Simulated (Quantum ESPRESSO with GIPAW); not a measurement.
# Off-centring in SrTiO3 seen by 47Ti

In the cubic cell the series varies the shift of Ti along [001] from the centre of its octahedron, all other atoms held. GIPAW with PBEsol and plane-wave PAW files from pslibrary 1.0.0 recipes (Sr spn, Ti spn, O n), cutoffs 60 and 576 Ry, a 6×6×6 mesh in every shielding run (Quantum ESPRESSO with GIPAW, a patched development version), without spin-orbit coupling. The atoms are held where the series puts them. The cells were built for this series from an entry of the Crystallography Open Database, taken as a prototype, and need not be stable phases.

One member of the series, SrTiO3 (P4mm) at 0.12 Å, as used in the shielding run:

```
Sr Ti O
1.0
     3.90500    0.00000    0.00000
     0.00000    3.90500    0.00000
     0.00000    0.00000    3.90500
Sr Ti O
1 1 3
Cartesian
  1.9525 1.9525 1.9525
  0.0000 0.0000 0.1200
  0.0000 0.0000 1.9525
  0.0000 1.9525 0.0000
  1.9525 0.0000 0.0000
```

| shift d (Å) | d² (Å²) | σ_iso of Ti (ppm) |
| --- | --- | --- |
| 0 | 0.0000 | -260.78 |
| 0.03 | 0.0009 | -261.53 |
| 0.06 | 0.0036 | -263.04 |
| 0.09 | 0.0081 | -263.82 |
| 0.12 | 0.0144 | -262.86 |
| 0.15 | 0.0225 | -260.15 |
| 0.18 | 0.0324 | -256.15 |
| 0.21 | 0.0441 | ? |
| 0.24 | 0.0576 | -245.87 |

**Task.** Fit σ_iso of Ti against x, the square of the shift in Å²; judge whether a straight line is enough, and predict the withheld row (x = 0.0441 Å²).

1. The 8 known rows give Σx = 0.1395, Σy = -2074.20, Σx² = 0.00516051 and Σxy = -35.419194.

2. Slope b = (nΣxy − ΣxΣy)/(nΣx² − (Σx)²) = 274.81 and intercept a = (Σy − bΣx)/n = -264.067 ppm.

3. Residuals y − a − bx, in the order of the table: +3.29, +2.29, +0.04, -1.98, -2.75, -2.27, -0.99, +2.37 ppm; r.m.s. 2.2 ppm, R² = 0.840. They bend, and a quadratic term takes most of them away: y = -262.17671 − 56.08147 x + 6014.339 x², r.m.s. 1.1 ppm. The parabola has its minimum at x = 0.00466, inside the range, and the rows turn too.

4. At x = 0.0441 Å², inside the fitted range, the line gives -251.95 ppm and the parabola -252.95 ppm.

5. The run gives -251.34 ppm. The line misses by -0.61 ppm, the parabola by -1.61 ppm; that is within twice the r.m.s. of the parabola. Verdict: the parabola fits better, but on this row the two forms can't be told apart.

Between neighbouring rows of the full table the slope is -8.3 ppm for 0.01 Å² of d² at the low end and +4.1 at the high end. The cubic cell has a mirror across the shift, so a quantity of the moved atom, or a mean over an element, is even in d: hence the fit against d². The macroscopic shape term is left out. It is common to all sites of a cell; for a sphere, judged roughly from the xx and yy parts of the valence susceptibility, it lies between 3.5 and 4.7 ppm in these runs.

Measured cost of this study's runs, whether or not they are used above (PBEsol, SrTiO3, 5 atoms, k-mesh 6×6×6, cutoff 60 Ry), on shared hosts:

| program | run | hardware | runs | wall time |
| --- | --- | --- | --- | --- |
| Quantum ESPRESSO's pw.x | SCF | 4 MPI ranks of Arm Neoverse V1 | 14 | 29 to 87 s each |
| Quantum ESPRESSO's gipaw.x | NMR shieldings | 4 MPI ranks of Arm Neoverse V1 | 7 | 4 to 8.6 min each |
| Quantum ESPRESSO's pw.x | SCF | 4 MPI ranks of Arm Neoverse V2 | 4 | 32 to 63 s each |
| Quantum ESPRESSO's gipaw.x | NMR shieldings | 4 MPI ranks of Arm Neoverse V2 | 2 | 6.5 to 6.7 min each |

Each time is that of one step. Some steps read the files of earlier runs, which need not all be listed here.

[Logs are printed without paths, hosts, clocks, repeated set-up lines and the standing remarks that a program may print on its own settings, such as how far it seeks lower states.]

[Hosts, paths, dates, database ids (printed as entryN), source tags and the programs' standing remarks are cut or masked in the printed files.]

[This study's Quantum ESPRESSO runs used a patched development version (8.0dev).]
